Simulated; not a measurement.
# The self-interstitial B_i (4-fold void) in BP (F-43m) at charge +3

One charge state (+3) of a self-interstitial in BP (F-43m), run in a cell of 54 host atoms with 1 B put in.

Main program and level: unnamed code; plane-wave PAW DFT, r2SCAN; relaxation and single points of a defect supercell at fixed charge in a uniform background.

### Step 1. Starting point

The cell holds 55 atoms: 28 B and 27 P. Cell: a = 9.623 Å, b = 9.623 Å, c = 9.623 Å, α = 60.0°, β = 60.0°, γ = 60.0°. It derives from BP (space group F-43m). Nearest the centre at fractional (0.750, 0.083, 0.750): B55 at 0.00 Å, B41 at 1.96 Å, B37 at 1.96 Å, B5 at 1.96 Å, B47 at 1.96 Å, P36 at 2.27 Å, P52 at 2.27 Å, P22 at 2.27 Å. The cell carries charge +3.

Coordinates:

```xyz
55
Lattice="0.0000 6.8048 6.8048 6.8048 0.0000 6.8048 6.8048 6.8048 0.0000" Properties=species:S:1:pos:R:3 pbc="T T T"
B     0.0000    0.0000    0.0000
P     3.4024    3.4024    3.4024
B     2.2683    2.2683    0.0000
P     5.6707    5.6707    3.4024
B     4.5365    4.5365    0.0000
P     7.9389    7.9389    3.4024
B     2.2683    0.0000    2.2683
P     5.6707    3.4024    5.6707
B     4.5365    2.2683    2.2683
P     7.9389    5.6707    5.6707
B     6.8048    4.5365    2.2683
P    10.2072    7.9389    5.6707
B     4.5365    0.0000    4.5365
P     7.9389    3.4024    7.9389
B     6.8048    2.2683    4.5365
P    10.2072    5.6707    7.9389
B     9.0731    4.5365    4.5365
P    12.4755    7.9389    7.9389
B     0.0000    2.2683    2.2683
P     3.4024    5.6707    5.6707
B     2.2683    4.5365    2.2683
P     5.6707    7.9389    5.6707
B     4.5365    6.8048    2.2683
P     7.9389   10.2072    5.6707
B     2.2683    2.2683    4.5365
P     5.6707    5.6707    7.9389
B     4.5365    4.5365    4.5365
P     7.9389    7.9389    7.9389
B     6.8048    6.8048    4.5365
P    10.2072   10.2072    7.9389
B     4.5365    2.2683    6.8048
P     7.9389    5.6707   10.2072
B     6.8048    4.5365    6.8048
P    10.2072    7.9389   10.2072
B     9.0731    6.8048    6.8048
P    12.4755   10.2072   10.2072
B     0.0000    4.5365    4.5365
P     3.4024    7.9389    7.9389
B     2.2683    6.8048    4.5365
P     5.6707   10.2072    7.9389
B     4.5365    9.0731    4.5365
P     7.9389   12.4755    7.9389
B     2.2683    4.5365    6.8048
P     5.6707    7.9389   10.2072
B     4.5365    6.8048    6.8048
P     7.9389   10.2072   10.2072
B     6.8048    9.0731    6.8048
P    10.2072   12.4755   10.2072
B     4.5365    4.5365    9.0731
P     7.9389    7.9389   12.4755
B     6.8048    6.8048    9.0731
P    10.2072   10.2072   12.4755
B     9.0731    9.0731    9.0731
P    12.4755   12.4755   12.4755
B     5.6707   10.2072    5.6707
```

The host's dielectric constants go in as inputs: 9.31 for the electrons alone, 9.42 with the ions, computed on the host (DFPT, PBEsol, on the r2SCAN cell), and a cell off the functional's own equilibrium shifts the ionic part.

The cell's shortest repeat is 9.6 Å.

### Step 2. Relaxing the atoms, r2SCAN

Random displacements of about 0.05 Å break the site symmetry at the start, so that the relaxation can reach a distorted minimum if there is one. Forces are taken on a 2×2×2 shifted mesh. The cell holds 3 electrons fewer than the neutral one, with a uniform background that keeps it neutral on the whole.

qp3.relax/input.yaml

```yaml
crystal:
  lattice:
    - [0.0, 2.26826757, 2.26826757]
    - [2.26826757, 0.0, 2.26826757]
    - [2.26826757, 2.26826757, 0.0]
  atoms:
    - { symbol: B, position: [0.0, 0.0, 0.0] }
    - { symbol: P, position: [0.75, 0.75, 0.75] }
  supercell: [3, 3, 3]
  defects: [{ interstitial: { symbol: B, position: [0.75, 0.083333, 0.75] } }]
total_charge: 3
basis:
  ecutwfc: 500
  xc_grid: 2
hamiltonian:
  xc: r2scan
kpoints:
  mp_grid: { grid: [2, 2, 2], shift: [0.5, 0.5, 0.5] }
scf:
  occupations: { method: fixed }
  max_iter: 100
output:
  forces: true
  charged_corrections: { epsilon: 9.31, static_epsilon: 9.42 }
relax:
  f_tol: 0.02
  max_steps: 80
  random_displacement: { amplitude: 0.05, seed: 4975 }
checkpoint:
  write: "../qp3.relax.run"
  compress: false
  write_wavefunctions: true
  write_every: 100000
```

The run is started by

```
$ dft run input.yaml --threads 4 --pin off --max-ram 7536MiB --backend cpu --events-out ev --progress --plain --runs-dir out
```

Numbers of over 12 decimals in the logs are rounded to 6 here.

What it wrote:

```text
[... repeated set-up lines and file paths are left out, and long positions are rounded to six places ...]
Engine: dft, aarch64-unknown-linux-gnu
Pseudopotentials: kind: paw
Pseudopotential: B, paw, valence charge 3, recommended cutoff 500 eV (meta_gga), B.paw
Pseudopotential: P, paw, valence charge 5, recommended cutoff 500 eV (meta_gga), P.paw
Functional definition: r2SCAN
  parameter k0 = 0.174
  parameter k1 = 0.065
  parameter a1 = 4.9479
  exchange = r2scan_x(k0 = k0, k1 = k1, a1 = a1)
  correlation = r2scan_c
Crystal: 55 atoms, lattice volume = 630.197 Å³
Basis set: ecut = 500 eV, 16049 PW (Γ), exchange–correlation on 144×144×144 points (8 copies of the dense FFT grid, shifted against one another)
Bands: 163, of which v1, the nominal top of the filled ones, is band 108 counted from 1 (107 counted from 0)
Symmetry: 1 space group operations
k-points: 4 of 8 (time reversal used)
Non-local potential: B, projectors of the file, l = 0: 2, l = 1: 2, l = 2: 1
Non-local potential: P, projectors of the file, l = 0: 2, l = 1: 2, l = 2: 2
PAW form: soft (Blöchl's): semilocal exchange-correlation on the pseudo side does not see the compensation charge
PAW frozen core: B, regenerated for the run's functional (the file was generated under x = pbe(κ = 0.804, μ = 0.219515), c = pbe(β = 0.066725))
PAW frozen core: P, regenerated for the run's functional (the file was generated under x = pbe(κ = 0.804, μ = 0.219515), c = pbe(β = 0.066725))
PAW one-centre angular grid: B, 302 points (default); XC on 160 Gauss nodes
PAW one-centre angular grid: P, 302 points (default); XC on 160 Gauss nodes
Initial density: superposition of atomic densities (neutral atoms scaled as one to the charged cell's electrons: chi_scale 0, normalization atom), corrected by the library's trained network
Initial wavefunctions: pseudopotential atomic-orbital guess
Functional: x = r2scan, c = r2scan; τ floored in thin density (d = 2e-4 eV/Å³)
SCF iter   1: F=—  HF=-24927.456146 eV  |F-HF|=—  |Δ(HF+E_count)|=         —  Δρ=1.05e-2  dr2=2.34e0  dr2_τ=3.49e0  ethr=1.77e-3  ⟨swp⟩=5.0  Hψ=2316  notcnv=0  defer=211
preconditioner: auto → Resta (q_TF=auto, 2.282 Å⁻¹)  ε∞=4.6  [insulator: Δε(μ)=0.191 eV  Ē_g=11.428 eV  n_scr=136 (ndim 8)  ℏωp=21.7 eV  f_vac=0.000  ε∞_Penn≈4.6]
SCF iter   2: F=—  HF=-24927.989978 eV  |F-HF|=—  |Δ(HF+E_count)|=   5.34e-1  Δρ=4.40e-3  dr2=1.05e-1  dr2_τ=9.96e-3  ethr=1.08e-3  ⟨swp⟩=3.8  Hψ=1075  notcnv=0  defer=212
SCF iter   3: F=—  HF=-24927.984817 eV  |F-HF|=—  |Δ(HF+E_count)|=   5.16e-3  Δρ=2.44e-3  dr2=2.70e-2  dr2_τ=4.76e-4  ethr=4.85e-5  ⟨swp⟩=3.8  Hψ=874  notcnv=0  defer=212
SCF iter   4: F=—  HF=-24927.983564 eV  |F-HF|=—  |Δ(HF+E_count)|=   1.25e-3  Δρ=2.73e-4  dr2=6.87e-4  dr2_τ=3.43e-5  ethr=1.25e-5  ⟨swp⟩=3.5  Hψ=835  notcnv=0  defer=212
SCF iter   5: F=—  HF=-24927.983405 eV  |F-HF|=—  |Δ(HF+E_count)|=   1.58e-4  Δρ=7.07e-5  dr2=4.45e-5  dr2_τ=1.94e-6  ethr=3.18e-7  ⟨swp⟩=2.2  Hψ=1008  notcnv=0  defer=212
SCF iter   6: F=-24927.983416 eV  HF=-24927.983416 eV  |F-HF|=1.98e-7  |Δ(HF+E_count)|=   1.04e-5  Δρ=1.74e-5  dr2=2.51e-6  dr2_τ=1.61e-7  ethr=4.63e-9  ⟨swp⟩=5.0  Hψ=2011  notcnv=0
SCF 1 converged in 6 iterations: F = -24927.983416 eV  dr2 = 2.51e-6
  greatest PAW one-centre occupation: 0.777 electrons in one spin orbital (limit 2), on the P atom at site 35 (counted from 0), in its partial waves of l = 0
relax step   1: F+E_penalty+E_count = -24927.98341564 eV  Δ(F+E_penalty+E_count) = +0.000e0 eV  max|allowed force component| = 3.389e0 eV/Å  Δτ_max = 0.0000 Å  (6 SCF iters, dr2 threshold 1.00e-5 eV, accepted)
[... the SCF cycles and remarks between the steps are left out from here to the last step ...]
relax step   2: F+E_penalty+E_count = -24929.63388585 eV  Δ(F+E_penalty+E_count) = -1.650e0 eV  max|allowed force component| = 1.350e0 eV/Å  Δτ_max = 0.0831 Å  (5 SCF iters, dr2 threshold 1.00e-4 eV, accepted)
relax step   3: F+E_penalty+E_count = -24929.98638043 eV  Δ(F+E_penalty+E_count) = -3.525e-1 eV  max|allowed force component| = 2.757e-1 eV/Å  Δτ_max = 0.0497 Å  (4 SCF iters, dr2 threshold 1.00e-4 eV, accepted)
relax step   4: F+E_penalty+E_count = -24930.00318473 eV  Δ(F+E_penalty+E_count) = -1.680e-2 eV  max|allowed force component| = 7.188e-2 eV/Å  Δτ_max = 0.0144 Å  (4 SCF iters, dr2 threshold 4.75e-6 eV, accepted)
relax step   5: F+E_penalty+E_count = -24930.00403982 eV  Δ(F+E_penalty+E_count) = -8.551e-4 eV  max|allowed force component| = 2.634e-2 eV/Å  Δτ_max = 0.0039 Å  (5 SCF iters, accepted)
relax step   6: F+E_penalty+E_count = -24929.99527337 eV  Δ(F+E_penalty+E_count) = +8.766e-3 eV  max|allowed force component| = 9.984e-2 eV/Å  Δτ_max = 0.0276 Å  (6 SCF iters, rejected (line search))
relax step   7: F+E_penalty+E_count = -24930.00431746 eV  Δ(F+E_penalty+E_count) = -2.776e-4 eV  max|allowed force component| = 2.117e-2 eV/Å  Δτ_max = 0.0072 Å  (6 SCF iters, accepted)
SCF iter   1: F=—  HF=-24930.004724 eV  |F-HF|=—  |Δ(HF+E_count)|=         —  Δρ=1.57e-4  dr2=2.26e-4  dr2_τ=5.18e-5  ethr=1.40e-6  ⟨swp⟩=5.0  Hψ=1302  notcnv=0  defer=212
SCF iter   2: F=—  HF=-24930.004724 eV  |F-HF|=—  |Δ(HF+E_count)|=   4.51e-8  Δρ=7.92e-5  dr2=3.39e-5  dr2_τ=4.83e-7  ethr=1.05e-7  ⟨swp⟩=2.8  Hψ=1013  notcnv=0  defer=212
SCF iter   3: F=—  HF=-24930.004500 eV  |F-HF|=—  |Δ(HF+E_count)|=   2.24e-4  Δρ=2.05e-5  dr2=1.85e-6  dr2_τ=6.02e-8  ethr=1.57e-8  ⟨swp⟩=2.0  Hψ=832  notcnv=0  defer=207
SCF iter   4: F=-24930.004500 eV  HF=-24930.004500 eV  |F-HF|=1.52e-8  |Δ(HF+E_count)|=   1.65e-7  Δρ=3.80e-6  dr2=9.38e-8  dr2_τ=3.80e-9  ethr=4.63e-11  ⟨swp⟩=4.0  Hψ=2369  notcnv=0
SCF 8 converged in 4 iterations: F = -24930.004500 eV  dr2 = 9.38e-8
relax step   8: F+E_penalty+E_count = -24930.00449969 eV  Δ(F+E_penalty+E_count) = -1.822e-4 eV  max|allowed force component| = 1.715e-2 eV/Å  Δτ_max = 0.0052 Å  (4 SCF iters, accepted)
NSCF: frozen V_eff on 4 k-points
the band table was solved once a step of the walk had ended and its energy, with any forces and stress, was formed, with the checks that follow a solve (3875 applications of the Hamiltonian). They found nothing against the state; [...]
iter 1 solved again at ethr=4.35e-11 eV; its pass at ethr=3.10e-3 eV (dr2=9.41e-8 eV) is discarded
SCF iter   1: F=—  HF=-24930.004500 eV  |F-HF|=—  |Δ(HF+E_count)|=         —  Δρ=3.80e-6  dr2=9.40e-8  dr2_τ=3.80e-9  ethr=4.35e-11  ⟨swp⟩=1.0  Hψ=1820  notcnv=0
SCF iter   2: F=-24930.004500 eV  HF=-24930.004500 eV  |F-HF|=9.63e-9  |Δ(HF+E_count)|=   8.73e-9  Δρ=2.29e-6  dr2=2.13e-8  dr2_τ=3.15e-10  ethr=4.35e-11  ⟨swp⟩=4.2  Hψ=1547  notcnv=0
SCF 9 converged in 2 iterations: F = -24930.004500 eV  dr2 = 2.13e-8
NSCF: frozen V_eff on 4 k-points
the band table was solved once a step of the walk had ended and its energy, with any forces and stress, was formed, with the checks that follow a solve (2442 applications of the Hamiltonian). They found nothing against the state; [...]
SCF converged after 2 iterations
Free energy (F): -24930.004500 eV
Harris-Foulkes:  -24930.004500 eV  (|F-HF|=9.63e-9)
Internal energy: -24930.004500 eV  (E = F + TS)
E sigma→0 (E₀):  -24930.004500 eV
Fermi energy:    9.123576 eV
--- Per-component energies (eV) ---
  E_band       = 528.158037
  E_kinetic    = 3273.509418
  E_local      = -1795.227588  (includes V_loc(G=0)·N_el)
  E_nonlocal   = 1193.879310
  E_hartree    = 462.077221
  E_xc         = -2457.465573
  E_vxc        = -2914.075534  (∫ρ·V_xc dr)
  E_paw        = -17784.620725  (= ΣΔE_a)
  E_vpaw       = -287.257865  (= ΣTr[D̂ρ^β])
  E_aug_tail   = -0.000027  (compensation charges beyond the density's cutoff)
  E_vtau       = 133.175744  (kinetic-family band-sum trace: ∫τ·v_τ [+ j·A + Jᵃ·Aᵃ] dr)
  E_ewald      = -7819.187420
  E_core_change = -2.969116  (= ΣΔE_core)
  E_smearing   = -0.000000  (= −TS)
  E_closure    = 0.000000  (closes the sum)
  E_deformation_potential = 49.420456  (in the stress; not in F)
  Σ components = -24930.004500   (vs F -24930.004500, Δ=0.00e0)
--- Forces (eV/Å), atoms counted from 1 ---
  atom   1  B     -0.00381878    -0.00104239    -0.00602731
  atom   2  P      0.00525691    -0.00010455     0.00632127
  [... 2 atoms left out ...]
  atom   5  B      0.00295472    -0.00213681     0.00690303
  [... 16 atoms left out ...]
  atom  22  P      0.00972401    -0.00128869     0.00936067
  [... 1 atom left out ...]
  atom  24  P      0.00386112     0.00562974    -0.00203986
  [... 11 atoms left out ...]
  atom  36  P      0.00508321     0.00227882     0.00165829
  atom  37  B     -0.00112751    -0.00704990     0.00796990
  [... 3 atoms left out ...]
  atom  41  B      0.00231826    -0.00064908    -0.00891071
  [... 5 atoms left out ...]
  atom  47  B     -0.00132106    -0.00545921    -0.00402967
  [... 4 atoms left out ...]
  atom  52  P      0.00046506     0.00581959     0.00738846
  [... 1 atom left out ...]
  atom  54  P      0.00484830     0.00262407     0.00072056
  atom  55  B     -0.01716148    -0.00425961    -0.01157437
  max |Σ_I F_I| component: 3.61e-4 eV/Å
--- Charged-cell corrections in eV (Makov–Payne, q = +3.000 e, ε = 9.420) ---
  F (periodic)     = -24930.004500  (uncorrected; the corrections below are reported, never added to it)
  E_corr1          = +2.317363  (monopole, q²α_M/2εL)
  F Makov-Payne    = -24927.687136  (F + E_corr1; no measured alignment; for a localised charge, not one spread in a band: unchecked)
  no potential alignment in this run, which stands beside a crystal: run the host's input off dft write-host-input, and read the two finished runs by dft place-levels (neither reads a slab, a wire or a sheet, whose cell leaves a vacuum)
--- Band table (eV) ---
  k-point 0: bands = ["-7.2459", "-6.1051", "-5.4588", "-5.2456", [... 155 left out ...] "15.5506", "15.8013", "15.8127", "16.6155"]
  k-point 1: bands = ["-7.1156", "-6.2073", "-5.8620", "-5.4917", [... 155 left out ...] "15.7193", "15.7927", "15.8121", "15.9700"]
  [... further k-points left out ...]
--- Relaxed structure (8 steps of the walk, 7 accepted, 0 SCFs on fresh bases) ---
  F+E_penalty+E_count = -24930.00449969 eV   max|allowed force component| = 1.715e-2 eV/Å
  atoms:
    - { symbol: B, position: [0.001270, 0.001766, 0.000794] }
    - { symbol: P, position: [0.250043, 0.250742, 0.250573] }
    [... 2 atoms left out ...]
    - { symbol: B, position: [-0.004478, 0.001103, 0.668792] }
    [... 16 atoms left out ...]
    - { symbol: P, position: [0.578344, 0.255637, 0.578789] }
    [... 1 atom left out ...]
    - { symbol: P, position: [0.578010, 0.256553, 0.920898] }
    [... 11 atoms left out ...]
    - { symbol: P, position: [0.578423, 0.911436, 0.921717] }
    - { symbol: B, position: [0.669570, 0.001781, -0.006537] }
    [... 3 atoms left out ...]
    - { symbol: B, position: [0.668310, 0.000785, 0.668305] }
    [... 5 atoms left out ...]
    - { symbol: B, position: [0.667674, 0.331043, 0.667594] }
    [... 4 atoms left out ...]
    - { symbol: P, position: [0.921399, 0.911630, 0.579065] }
    [... 1 atom left out ...]
    - { symbol: P, position: [0.922353, 0.911065, 0.921896] }
    - { symbol: B, position: [0.749946, 0.085373, 0.749791] }
```

Wall time 2.6 min (4 threads of Arm Neoverse V2, shared host); peak memory 3 GiB; 10 min of CPU time.

The steps of the relaxation:

```
step  energy less that of the first step (eV)  largest force component (eV/Å)
   1                                   0.0000                          3.3886
   2                                  -1.6505                          1.3499
   3                                  -2.0030                          0.2757
   4                                  -2.0198                          0.0719
   5                                  -2.0206                          0.0263
   6                                  -2.0119                          0.0998
   7                                  -2.0209                          0.0212
   8                                  -2.0211                          0.0172
```

Relaxation step 6 was tried and not accepted.

The atoms that moved most (Å, from the sites as typed, ahead of the random displacement, the mean shift of all atoms taken out):

```
atom      dx      dy      dz  length
 P54  -0.004   0.074  -0.002   0.074
 P24   0.072  -0.008   0.006   0.072
 P36  -0.003   0.001  -0.072   0.072
 P40   0.007  -0.005   0.066   0.067
 P22   0.006  -0.065   0.002   0.066
 P52  -0.065   0.003  -0.005   0.065
 B37  -0.034  -0.025   0.029   0.051
 P28   0.020  -0.025   0.019   0.038
```

The largest force component ends at 0.0172 eV/Å, within the tolerance of 0.02 eV/Å. The energy fell by 2.02 eV, counted from the randomly displaced start.

Neighbours of B55 at the end:

```
atom  distance (Å)
 B37         1.915
  B5         1.930
 B47         1.930
 B41         1.946
 P40         2.323
 P24         2.329
 P22         2.331
 P52         2.344
 P54         2.344
 P36         2.351
```

(Part 1 of 2 ends here.)

[Logs are printed without paths, hosts, clocks, repeated set-up lines and the standing remarks that a program may print on its own settings, such as how far it seeks lower states.]

[Hosts, paths, dates, database ids (printed as entryN), source tags and the programs' standing remarks are cut or masked in the printed files.]

[A defect's name tells the site on which it was built; relaxed atoms can leave that site.]

[For some hosts the program warned that the k-mesh of the response run may be too coarse for force constants and the static dielectric constant; such warnings are not shown here.]
